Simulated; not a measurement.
## BP (F-43m): Co_B, q = −2

How does the lattice of BP (F-43m) respond to Co_B at charge −2, and which states lie at the filling edge? The model is a cell of 54 host atoms with 1 B taken out and 1 Co put in.

Method: plane-wave PAW DFT, r2SCAN; relaxation and single points of a defect supercell at fixed charge in a uniform background.

**1. The structure**

The cell holds 54 atoms: 26 B, 27 P and 1 Co. Cell: a = 9.623 Å, b = 9.623 Å, c = 9.623 Å, α = 60.0°, β = 60.0°, γ = 60.0°. It derives from BP (space group F-43m). Nearest the centre at fractional (0.667, 0.333, 0.667): Co47 at 0.00 Å, P22 at 1.96 Å, P40 at 1.96 Å, P24 at 1.96 Å, P28 at 1.96 Å, B41 at 3.21 Å, B35 at 3.21 Å, B29 at 3.21 Å. The cell carries charge −2.

The host's dielectric constants go in as inputs: 9.31 for the electrons alone, 9.42 with the ions, computed on the host (DFPT, PBEsol, on the r2SCAN cell), and a cell off the functional's own equilibrium shifts the ionic part.

The cell's shortest repeat is 9.6 Å.

**2. Relaxing the atoms, r2SCAN**

Random displacements of about 0.05 Å break the site symmetry at the start, so that the relaxation can reach a distorted minimum if there is one. Forces are taken on a 2×2×2 shifted mesh. The cell holds 2 electrons more than the neutral one, with a uniform background that keeps it neutral on the whole.

qm2.relax/input.yaml reads:

```yaml
crystal:
  lattice:
    - [0.0, 6.80455623, 6.80455623]
    - [6.80455623, 0.0, 6.80455623]
    - [6.80455623, 6.80455623, 0.0]
  atoms:
    - { symbol: B, position: [0.0, 0.0, 0.0] }
    - { symbol: P, position: [0.25, 0.25, 0.25] }
    - { symbol: B, position: [0.0, 0.0, 0.33333333] }
    - { symbol: P, position: [0.25, 0.25, 0.58333333] }
    - { symbol: B, position: [0.0, 0.0, 0.66666667] }
    - { symbol: P, position: [0.25, 0.25, 0.91666667] }
    - { symbol: B, position: [0.0, 0.33333333, 0.0] }
    - { symbol: P, position: [0.25, 0.58333333, 0.25] }
    - { symbol: B, position: [0.0, 0.33333333, 0.33333333] }
    - { symbol: P, position: [0.25, 0.58333333, 0.58333333] }
    - { symbol: B, position: [0.0, 0.33333333, 0.66666667] }
    - { symbol: P, position: [0.25, 0.58333333, 0.91666667] }
    - { symbol: B, position: [0.0, 0.66666667, 0.0] }
    - { symbol: P, position: [0.25, 0.91666667, 0.25] }
    - { symbol: B, position: [0.0, 0.66666667, 0.33333333] }
    - { symbol: P, position: [0.25, 0.91666667, 0.58333333] }
    - { symbol: B, position: [0.0, 0.66666667, 0.66666667] }
    - { symbol: P, position: [0.25, 0.91666667, 0.91666667] }
    - { symbol: B, position: [0.33333333, 0.0, 0.0] }
    - { symbol: P, position: [0.58333333, 0.25, 0.25] }
    - { symbol: B, position: [0.33333333, 0.0, 0.33333333] }
    - { symbol: P, position: [0.58333333, 0.25, 0.58333333] }
    - { symbol: B, position: [0.33333333, 0.0, 0.66666667] }
    - { symbol: P, position: [0.58333333, 0.25, 0.91666667] }
    - { symbol: B, position: [0.33333333, 0.33333333, 0.0] }
    - { symbol: P, position: [0.58333333, 0.58333333, 0.25] }
    - { symbol: B, position: [0.33333333, 0.33333333, 0.33333333] }
    - { symbol: P, position: [0.58333333, 0.58333333, 0.58333333] }
    - { symbol: B, position: [0.33333333, 0.33333333, 0.66666667] }
    - { symbol: P, position: [0.58333333, 0.58333333, 0.91666667] }
    - { symbol: B, position: [0.33333333, 0.66666667, 0.0] }
    - { symbol: P, position: [0.58333333, 0.91666667, 0.25] }
    - { symbol: B, position: [0.33333333, 0.66666667, 0.33333333] }
    - { symbol: P, position: [0.58333333, 0.91666667, 0.58333333] }
    - { symbol: B, position: [0.33333333, 0.66666667, 0.66666667] }
    - { symbol: P, position: [0.58333333, 0.91666667, 0.91666667] }
    - { symbol: B, position: [0.66666667, 0.0, 0.0] }
    - { symbol: P, position: [0.91666667, 0.25, 0.25] }
    - { symbol: B, position: [0.66666667, 0.0, 0.33333333] }
    - { symbol: P, position: [0.91666667, 0.25, 0.58333333] }
    - { symbol: B, position: [0.66666667, 0.0, 0.66666667] }
    - { symbol: P, position: [0.91666667, 0.25, 0.91666667] }
    - { symbol: B, position: [0.66666667, 0.33333333, 0.0] }
    - { symbol: P, position: [0.91666667, 0.58333333, 0.25] }
    - { symbol: B, position: [0.66666667, 0.33333333, 0.33333333] }
    - { symbol: P, position: [0.91666667, 0.58333333, 0.58333333] }
    - { symbol: Co, position: [0.66666667, 0.33333333, 0.66666667] }
    - { symbol: P, position: [0.91666667, 0.58333333, 0.91666667] }
    - { symbol: B, position: [0.66666667, 0.66666667, 0.0] }
    - { symbol: P, position: [0.91666667, 0.91666667, 0.25] }
    - { symbol: B, position: [0.66666667, 0.66666667, 0.33333333] }
    - { symbol: P, position: [0.91666667, 0.91666667, 0.58333333] }
    - { symbol: B, position: [0.66666667, 0.66666667, 0.66666667] }
    - { symbol: P, position: [0.91666667, 0.91666667, 0.91666667] }
  host:
    repeats: [3, 3, 3]
    atoms:
      - { symbol: B, position: [0.0, 0.0, 0.0] }
      - { symbol: P, position: [0.75, 0.75, 0.75] }
total_charge: -2
basis:
  ecutwfc: 500
  xc_grid: 2
hamiltonian:
  xc: r2scan
  pseudopotentials: { kind: paw, paw: { folder: soft_1 } }
kpoints:
  mp_grid: { grid: [2, 2, 2], shift: [0.5, 0.5, 0.5] }
scf:
  occupations: { method: fixed }
  max_iter: 80
output:
  forces: true
  charged_corrections:
    epsilon: 9.31
    static_epsilon: 9.42
    defect_position: [0.666667, 0.333333, 0.666667]
relax:
  f_tol: 0.02
  max_steps: 80
  random_displacement: { amplitude: 0.05, seed: 3922 }
checkpoint:
  write: "../qm2.relax.run"
  compress: false
  write_wavefunctions: true
  write_every: 100000
```

Command:

```console
$ dft run input.yaml --threads 4 --pin off --max-ram 7536MiB --backend cpu --events-out ev --progress --plain --runs-dir out
```

Numbers of over 12 decimals in the logs are rounded to 6 here.

The log of the run:

```text
[... repeated set-up lines and file paths are left out, and long positions are rounded to six places ...]
Engine: dft, aarch64-unknown-linux-gnu
Pseudopotentials: kind: paw
Pseudopotential: B, paw, valence charge 3, recommended cutoff 500 eV (meta_gga), soft_1/B.paw
Pseudopotential: P, paw, valence charge 5, recommended cutoff 500 eV (meta_gga), soft_1/P.paw
Pseudopotential: Co, paw, valence charge 17, recommended cutoff 500 eV (meta_gga), soft_1/Co.paw
Functional definition: r2SCAN
  parameter k0 = 0.174
  parameter k1 = 0.065
  parameter a1 = 4.9479
  exchange = r2scan_x(k0 = k0, k1 = k1, a1 = a1)
  correlation = r2scan_c
Crystal: 54 atoms, lattice volume = 630.129 Å³
Basis set: ecut = 500 eV, 16049 PW (Γ), exchange–correlation on 144×144×144 points (8 copies of the dense FFT grid, shifted against one another)
Bands: 170, of which v1, the nominal top of the filled ones, is band 116 counted from 1 (115 counted from 0)
Symmetry: 1 space group operations
k-points: 4 of 8 (time reversal used)
Non-local potential: B, projectors of the file, l = 0: 2, l = 1: 2, l = 2: 1
Non-local potential: P, projectors of the file, l = 0: 2, l = 1: 2, l = 2: 1
Non-local potential: Co, projectors of the file, l = 0: 3, l = 1: 2, l = 2: 3, l = 3: 1
PAW form: soft (Blöchl's): semilocal exchange-correlation on the pseudo side does not see the compensation charge
PAW frozen core: B, regenerated for the run's functional (the file was generated under x = pbe(κ = 0.804, μ = 0.219515), c = pbe(β = 0.066725))
PAW frozen core: P, regenerated for the run's functional (the file was generated under x = pbe(κ = 0.804, μ = 0.219515), c = pbe(β = 0.066725))
PAW frozen core: Co, regenerated for the run's functional (the file was generated under x = pbe(κ = 0.804, μ = 0.219515), c = pbe(β = 0.066725))
PAW one-centre angular grid: B, 302 points (default); XC on 223 of its mesh's 2233 points in the sphere
PAW one-centre angular grid: P, 302 points (default); XC on 160 Gauss nodes
PAW one-centre angular grid: Co, 590 points (default); XC on 160 Gauss nodes
Initial density: superposition of atomic densities (chi_scale 0.1, normalization cell, long waves kept (reshape's long-wave potential 0.09 eV rms))
Initial wavefunctions: pseudopotential atomic-orbital guess
Functional: x = r2scan, c = r2scan; τ floored in thin density (d = 2e-4 eV/Å³)
SCF iter   1: F=—  HF=-29712.471037 eV  |F-HF|=—  |Δ(HF+E_count)|=         —  Δρ=9.90e-2  dr2=7.52e1  dr2_τ=5.88e0  ethr=3.10e-3  ⟨swp⟩=5.8  Hψ=2431  notcnv=0  defer=204
preconditioner: auto → Resta (q_TF=auto, 2.310 Å⁻¹)  ε∞=4.7  [insulator: Δε(μ)=0.222 eV  Ē_g=11.566 eV  n_scr=136 (ndim 8)  ℏωp=22.1 eV  f_vac=0.000  ε∞_Penn≈4.7]
SCF iter   2: F=—  HF=-29710.846436 eV  |F-HF|=—  |Δ(HF+E_count)|=    1.62e0  Δρ=1.80e-1  dr2=1.99e2  dr2_τ=1.72e0  ethr=3.10e-3  ⟨swp⟩=5.5  Hψ=1337  notcnv=0  defer=200  recentre
SCF iter   3: F=—  HF=-29708.051850 eV  |F-HF|=—  |Δ(HF+E_count)|=    2.79e0  Δρ=9.59e-2  dr2=6.39e1  dr2_τ=2.52e-1  ethr=3.10e-3  ⟨swp⟩=4.5  Hψ=1640  notcnv=0  defer=198
SCF iter   4: F=—  HF=-29701.813977 eV  |F-HF|=—  |Δ(HF+E_count)|=    6.24e0  Δρ=4.51e-2  dr2=1.67e1  dr2_τ=1.26e-1  ethr=3.10e-3  ⟨swp⟩=4.0  Hψ=1217  notcnv=0  defer=192
SCF iter   5: F=—  HF=-29699.913687 eV  |F-HF|=—  |Δ(HF+E_count)|=    1.90e0  Δρ=1.01e-2  dr2=9.65e-1  dr2_τ=8.83e-3  ethr=3.10e-3  ⟨swp⟩=4.0  Hψ=1249  notcnv=0  defer=205
SCF iter   6: F=—  HF=-29699.879934 eV  |F-HF|=—  |Δ(HF+E_count)|=   3.38e-2  Δρ=1.26e-2  dr2=1.41e0  dr2_τ=9.63e-3  ethr=4.16e-4  ⟨swp⟩=4.5  Hψ=1330  notcnv=0  defer=203
SCF iter   7: F=—  HF=-29699.866280 eV  |F-HF|=—  |Δ(HF+E_count)|=   1.37e-2  Δρ=7.84e-3  dr2=3.96e-1  dr2_τ=4.01e-3  ethr=4.16e-4  ⟨swp⟩=2.0  Hψ=507  notcnv=0  defer=204
SCF iter   8: F=—  HF=-29699.848202 eV  |F-HF|=—  |Δ(HF+E_count)|=   1.81e-2  Δρ=4.46e-3  dr2=1.39e-1  dr2_τ=1.24e-3  ethr=1.71e-4  ⟨swp⟩=2.0  Hψ=523  notcnv=0  defer=205
SCF iter   9: F=—  HF=-29699.840652 eV  |F-HF|=—  |Δ(HF+E_count)|=   7.55e-3  Δρ=2.36e-3  dr2=3.87e-2  dr2_τ=3.45e-4  ethr=5.99e-5  ⟨swp⟩=2.8  Hψ=524  notcnv=0  defer=204
SCF iter  10: F=—  HF=-29699.837619 eV  |F-HF|=—  |Δ(HF+E_count)|=   3.03e-3  Δρ=2.84e-4  dr2=4.45e-4  dr2_τ=1.40e-5  ethr=1.67e-5  ⟨swp⟩=2.2  Hψ=717  notcnv=0  defer=208
SCF iter  11: F=—  HF=-29699.837407 eV  |F-HF|=—  |Δ(HF+E_count)|=   2.12e-4  Δρ=1.82e-4  dr2=2.10e-4  dr2_τ=3.08e-6  ethr=1.92e-7  ⟨swp⟩=3.0  Hψ=1040  notcnv=0  defer=207
SCF iter  12: F=—  HF=-29699.837403 eV  |F-HF|=—  |Δ(HF+E_count)|=   4.34e-6  Δρ=6.53e-5  dr2=3.29e-5  dr2_τ=4.85e-7  ethr=9.07e-8  ⟨swp⟩=2.0  Hψ=620  notcnv=0  defer=208
SCF iter  13: F=—  HF=-29699.837401 eV  |F-HF|=—  |Δ(HF+E_count)|=   1.14e-6  Δρ=8.60e-5  dr2=4.99e-5  dr2_τ=2.44e-7  ethr=4.31e-9  ⟨swp⟩=6.0  Hψ=2302  notcnv=0
SCF iter  14: F=-29699.837396 eV  HF=-29699.837398 eV  |F-HF|=1.82e-6  |Δ(HF+E_count)|=   3.08e-6  Δρ=1.26e-5  dr2=2.51e-6  dr2_τ=1.55e-8  ethr=4.31e-9  ⟨swp⟩=4.0  Hψ=1939  notcnv=0
SCF 1 converged in 14 iterations: F = -29699.837396 eV  dr2 = 2.51e-6
  greatest PAW one-centre occupation: 1.001 electrons in one spin orbital (limit 2), on the Co atom at site 46 (counted from 0), in its partial waves of l = 1
relax step   1: F+E_penalty+E_count = -29699.83739646 eV  Δ(F+E_penalty+E_count) = +0.000e0 eV  max|allowed force component| = 2.278e0 eV/Å  Δτ_max = 0.0000 Å  (14 SCF iters, dr2 threshold 1.00e-5 eV, accepted)
[... the SCF cycles and remarks between the steps are left out from here to the last step ...]
relax step   2: F+E_penalty+E_count = -29701.33499226 eV  Δ(F+E_penalty+E_count) = -1.498e0 eV  max|allowed force component| = 8.799e-1 eV/Å  Δτ_max = 0.1393 Å  (8 SCF iters, dr2 threshold 1.00e-4 eV, accepted)
relax step   3: F+E_penalty+E_count = -29701.52905608 eV  Δ(F+E_penalty+E_count) = -1.941e-1 eV  max|allowed force component| = 8.614e-1 eV/Å  Δτ_max = 0.1305 Å  (8 SCF iters, dr2 threshold 4.84e-5 eV, accepted)
relax step   4: F+E_penalty+E_count = -29701.66307318 eV  Δ(F+E_penalty+E_count) = -1.340e-1 eV  max|allowed force component| = 2.252e-1 eV/Å  Δτ_max = 0.0888 Å  (7 SCF iters, dr2 threshold 1.00e-4 eV, accepted)
relax step   5: F+E_penalty+E_count = -29701.66169072 eV  Δ(F+E_penalty+E_count) = +1.382e-3 eV  max|allowed force component| = 1.545e-1 eV/Å  Δτ_max = 0.1595 Å  (9 SCF iters, dr2 threshold 3.47e-6 eV, rejected (line search))
relax step   6: F+E_penalty+E_count = -29701.66342523 eV  Δ(F+E_penalty+E_count) = -3.520e-4 eV  max|allowed force component| = 2.092e-1 eV/Å  Δτ_max = 0.0692 Å  (12 SCF iters, accepted)
relax step   7: F+E_penalty+E_count = -29701.66607909 eV  Δ(F+E_penalty+E_count) = -2.654e-3 eV  max|allowed force component| = 2.224e-1 eV/Å  Δτ_max = 0.1000 Å  (9 SCF iters, dr2 threshold 2.99e-6 eV, accepted)
relax step   8: F+E_penalty+E_count = -29701.68064958 eV  Δ(F+E_penalty+E_count) = -1.457e-2 eV  max|allowed force component| = 5.964e-2 eV/Å  Δτ_max = 0.0488 Å  (7 SCF iters, dr2 threshold 4.27e-5 eV, accepted)
relax step   9: F+E_penalty+E_count = -29701.68183589 eV  Δ(F+E_penalty+E_count) = -1.186e-3 eV  max|allowed force component| = 3.620e-2 eV/Å  Δτ_max = 0.0164 Å  (8 SCF iters, accepted)
relax step  10: F+E_penalty+E_count = -29701.68195394 eV  Δ(F+E_penalty+E_count) = -1.180e-4 eV  max|allowed force component| = 2.545e-2 eV/Å  Δτ_max = 0.0165 Å  (8 SCF iters, accepted)
SCF iter   1: F=—  HF=-29701.680128 eV  |F-HF|=—  |Δ(HF+E_count)|=         —  Δρ=3.74e-4  dr2=7.60e-4  dr2_τ=3.16e-3  ethr=3.16e-6  ⟨swp⟩=5.8  Hψ=1389  notcnv=0  defer=208
SCF iter   2: F=—  HF=-29701.682405 eV  |F-HF|=—  |Δ(HF+E_count)|=   2.28e-3  Δρ=3.27e-4  dr2=4.47e-4  dr2_τ=5.65e-6  ethr=3.28e-7  ⟨swp⟩=3.0  Hψ=1195  notcnv=0  defer=208
SCF iter   3: F=—  HF=-29701.682674 eV  |F-HF|=—  |Δ(HF+E_count)|=   2.69e-4  Δρ=8.46e-4  dr2=4.32e-3  dr2_τ=2.67e-5  ethr=1.93e-7  ⟨swp⟩=3.0  Hψ=994  notcnv=0  defer=208  recentre
SCF iter   4: F=—  HF=-29701.682396 eV  |F-HF|=—  |Δ(HF+E_count)|=   2.78e-4  Δρ=1.84e-4  dr2=1.36e-4  dr2_τ=4.54e-6  ethr=1.93e-7  ⟨swp⟩=3.0  Hψ=993  notcnv=0  defer=202
SCF iter   5: F=—  HF=-29701.682413 eV  |F-HF|=—  |Δ(HF+E_count)|=   1.74e-5  Δρ=3.61e-5  dr2=5.42e-6  dr2_τ=1.37e-7  ethr=5.86e-8  ⟨swp⟩=2.0  Hψ=965  notcnv=0  defer=187
SCF iter   6: F=—  HF=-29701.682197 eV  |F-HF|=—  |Δ(HF+E_count)|=   2.16e-4  Δρ=1.48e-5  dr2=1.12e-6  dr2_τ=2.07e-8  ethr=2.34e-9  ⟨swp⟩=3.0  Hψ=1024  notcnv=0  defer=184
SCF iter   7: F=—  HF=-29701.682197 eV  |F-HF|=—  |Δ(HF+E_count)|=   4.76e-8  Δρ=7.64e-6  dr2=3.36e-7  dr2_τ=2.48e-9  ethr=4.82e-10  ⟨swp⟩=3.0  Hψ=970  notcnv=0  defer=184
SCF iter   8: F=-29701.682197 eV  HF=-29701.682197 eV  |F-HF|=2.02e-8  |Δ(HF+E_count)|=  6.80e-10  Δρ=2.29e-6  dr2=2.63e-8  dr2_τ=2.33e-10  ethr=4.31e-11  ⟨swp⟩=3.8  Hψ=2589  notcnv=0
SCF 11 converged in 8 iterations: F = -29701.682197 eV  dr2 = 2.63e-8
relax step  11: F+E_penalty+E_count = -29701.68219740 eV  Δ(F+E_penalty+E_count) = -2.435e-4 eV  max|allowed force component| = 1.027e-2 eV/Å  Δτ_max = 0.0078 Å  (8 SCF iters, accepted)
NSCF: frozen V_eff on 4 k-points
the band table was solved once a step of the walk had ended and its energy, with any forces and stress, was formed, with the checks that follow a solve (3887 applications of the Hamiltonian). They found nothing against the state; [...]
iter 1 solved again at ethr=1.13e-11 eV; its pass at ethr=3.10e-3 eV (dr2=2.61e-8 eV) is discarded
SCF iter   1: F=—  HF=-29701.682197 eV  |F-HF|=—  |Δ(HF+E_count)|=         —  Δρ=2.30e-6  dr2=2.64e-8  dr2_τ=2.35e-10  ethr=1.13e-11  ⟨swp⟩=1.0  Hψ=1896  notcnv=0
SCF iter   2: F=—  HF=-29701.682197 eV  |F-HF|=—  |Δ(HF+E_count)|=   1.53e-8  Δρ=6.61e-6  dr2=2.70e-7  dr2_τ=1.54e-9  ethr=1.13e-11  ⟨swp⟩=5.5  Hψ=2127  notcnv=0  recentre
SCF iter   3: F=-29701.682197 eV  HF=-29701.682197 eV  |F-HF|=1.86e-10  |Δ(HF+E_count)|=   1.67e-8  Δρ=7.24e-7  dr2=3.12e-9  dr2_τ=5.67e-11  ethr=1.13e-11  ⟨swp⟩=2.8  Hψ=1868  notcnv=0
SCF 12 converged in 3 iterations: F = -29701.682197 eV  dr2 = 3.12e-9
NSCF: frozen V_eff on 4 k-points
the band table was solved once a step of the walk had ended and its energy, with any forces and stress, was formed, with the checks that follow a solve (2506 applications of the Hamiltonian). They found nothing against the state; [...]
SCF converged after 3 iterations
Free energy (F): -29701.682197 eV
Harris-Foulkes:  -29701.682197 eV  (|F-HF|=1.86e-10)
Internal energy: -29701.682197 eV  (E = F + TS)
E sigma→0 (E₀):  -29701.682197 eV
Fermi energy:    11.130052 eV
--- Per-component energies (eV) ---
  E_band       = 161.116150
  E_kinetic    = 3554.735056
  E_local      = -6770.293257  (includes V_loc(G=0)·N_el)
  E_nonlocal   = 1491.609407
  E_hartree    = 2839.328750
  E_xc         = -2822.129674
  E_vxc        = -3069.030997  (∫ρ·V_xc dr)
  E_paw        = -18943.995515  (= ΣΔE_a)
  E_vpaw       = -868.142380  (= ΣTr[D̂ρ^β])
  E_aug_tail   = -0.000069  (compensation charges beyond the density's cutoff)
  E_vtau       = 143.582989  (kinetic-family band-sum trace: ∫τ·v_τ [+ j·A + Jᵃ·Aᵃ] dr)
  E_ewald      = -9047.709450
  E_core_change = -3.227444  (= ΣΔE_core)
  E_smearing   = -0.000000  (= −TS)
  E_closure    = 0.000000  (closes the sum)
  E_deformation_potential = -33.044639  (in the stress; not in F)
  Σ components = -29701.682197   (vs F -29701.682197, Δ=0.00e0)
--- Forces (eV/Å), atoms counted from 1 ---
  atom   1  B     -0.00138217     0.00087532     0.00061054
  atom   2  P      0.00199109    -0.00345860    -0.00100077
  [... 19 atoms left out ...]
  atom  22  P      0.00255898     0.01030826     0.00433507
  [... 1 atom left out ...]
  atom  24  P     -0.00142092     0.00151269     0.00211442
  atom  25  B     -0.00183623    -0.00026586     0.00154464
  [... 2 atoms left out ...]
  atom  28  P      0.00047704     0.00461316     0.00401209
  atom  29  B     -0.00305731    -0.00260575    -0.00071083
  [... 5 atoms left out ...]
  atom  35  B     -0.00164763    -0.00084483    -0.00283429
  [... 4 atoms left out ...]
  atom  40  P      0.00504182    -0.00133892    -0.00036297
  atom  41  B     -0.00159613    -0.00427197     0.00098980
  [... 3 atoms left out ...]
  atom  45  B     -0.00138902     0.00104211    -0.00454732
  [... 1 atom left out ...]
  atom  47  Co    -0.00352781    -0.00408513    -0.00077564
  [... 7 atoms left out ...]
  max |Σ_I F_I| component: 4.14e-3 eV/Å
--- Charged-cell corrections in eV (Makov–Payne, q = -2.000 e, ε = 9.420) ---
  F (periodic)     = -29701.682197  (uncorrected; the corrections below are reported, never added to it)
  E_corr1          = +1.029977  (monopole, q²α_M/2εL)
  F Makov-Payne    = -29700.652221  (F + E_corr1; no measured alignment; for a localised charge, not one spread in a band: unchecked)
  no potential alignment in this run, which stands beside a crystal: run the host's input off dft write-host-input, and read the two finished runs by dft place-levels (neither reads a slab, a wire or a sheet, whose cell leaves a vacuum)
--- Band table (eV) ---
  k-point 0: bands = ["-87.4403", "-49.5077", "-49.4129", "-49.2232", [... 162 left out ...] "15.8201", "15.9227", "16.0239", "16.0528"]
  k-point 1: bands = ["-87.4403", "-49.5077", "-49.4129", "-49.2232", [... 162 left out ...] "15.7940", "15.8588", "15.9735", "16.0113"]
  [... further k-points left out ...]
--- Relaxed structure (11 steps of the walk, 10 accepted, 0 SCFs on fresh bases) ---
  F+E_penalty+E_count = -29701.68219740 eV   max|allowed force component| = 1.027e-2 eV/Å
  atoms:
    - { symbol: B, position: [-0.000752, 0.001619, -0.000197] }
    - { symbol: P, position: [0.250360, 0.251012, 0.247896] }
    [... 19 atoms left out ...]
    - { symbol: P, position: [0.571445, 0.244587, 0.576535] }
    [... 1 atom left out ...]
    - { symbol: P, position: [0.582233, 0.254837, 0.916162] }
    - { symbol: B, position: [0.334643, 0.334087, -0.000256] }
    [... 2 atoms left out ...]
    - { symbol: P, position: [0.582252, 0.583985, 0.586908] }
    - { symbol: B, position: [0.328299, 0.333116, 0.665176] }
    [... 5 atoms left out ...]
    - { symbol: B, position: [0.334677, 0.667646, 0.666150] }
    [... 4 atoms left out ...]
    - { symbol: P, position: [0.930974, 0.249020, 0.581075] }
    - { symbol: B, position: [0.663862, -0.001112, 0.664668] }
    [... 3 atoms left out ...]
    - { symbol: B, position: [0.663863, 0.332622, 0.330886] }
    [... 1 atom left out ...]
    - { symbol: Co, position: [0.673190, 0.323397, 0.655616] }
    [... 7 atoms left out ...]
```

Run time: 6.2 min. Hardware: 4 threads of Arm Neoverse V1, shared host; peak memory 3.2 GiB.

Step by step:

| step | energy less that of the first step (eV) | largest force component (eV/Å) |
| --- | --- | --- |
| 1 | 0.0000 | 2.2779 |
| 2 | -1.4976 | 0.8799 |
| 3 | -1.6917 | 0.8614 |
| 4 | -1.8257 | 0.2252 |
| 5 | -1.8243 | 0.1545 |
| 6 | -1.8260 | 0.2092 |
| 7 | -1.8287 | 0.2224 |
| 8 | -1.8433 | 0.0596 |
| 9 | -1.8444 | 0.0362 |
| 10 | -1.8446 | 0.0254 |
| 11 | -1.8448 | 0.0103 |

Relaxation step 5 was tried and not accepted.

The atoms that moved most (Å, from the sites as typed, ahead of the random displacement, the mean shift of all atoms taken out):

| atom | dx | dy | dz | length |
| --- | --- | --- | --- | --- |
| P22 | -0.084 | -0.121 | -0.120 | 0.189 |
| Co47 | -0.143 | -0.024 | -0.025 | 0.148 |
| P40 | -0.023 | 0.089 | 0.089 | 0.127 |
| B29 | -0.012 | -0.038 | -0.038 | 0.055 |
| B11 | -0.010 | 0.032 | 0.032 | 0.046 |
| B45 | -0.022 | -0.029 | -0.026 | 0.045 |
| B41 | -0.022 | -0.026 | -0.029 | 0.045 |
| P24 | 0.029 | -0.004 | 0.023 | 0.037 |

The largest force component ends at 0.0103 eV/Å, within the tolerance of 0.02 eV/Å. The energy fell by 1.84 eV, counted from the randomly displaced start.

Neighbours of Co47 at the end:

| atom | distance (Å) |
| --- | --- |
| P40 | 2.034 |
| P22 | 2.044 |
| P24 | 2.053 |
| P28 | 2.054 |
| B41 | 3.125 |
| B45 | 3.127 |
| B5 | 3.138 |
| B9 | 3.139 |
| B37 | 3.190 |
| B51 | 3.191 |

(Part 1 of 2 ends here.)

[Logs are printed without paths, hosts, clocks, repeated set-up lines and the standing remarks that a program may print on its own settings, such as how far it seeks lower states.]

[Hosts, paths, dates, database ids (printed as entryN), source tags and the programs' standing remarks are cut or masked in the printed files.]

[A defect's name tells the site on which it was built; relaxed atoms can leave that site.]

[For some hosts the program warned that the k-mesh of the response run may be too coarse for force constants and the static dielectric constant; such warnings are not shown here.]
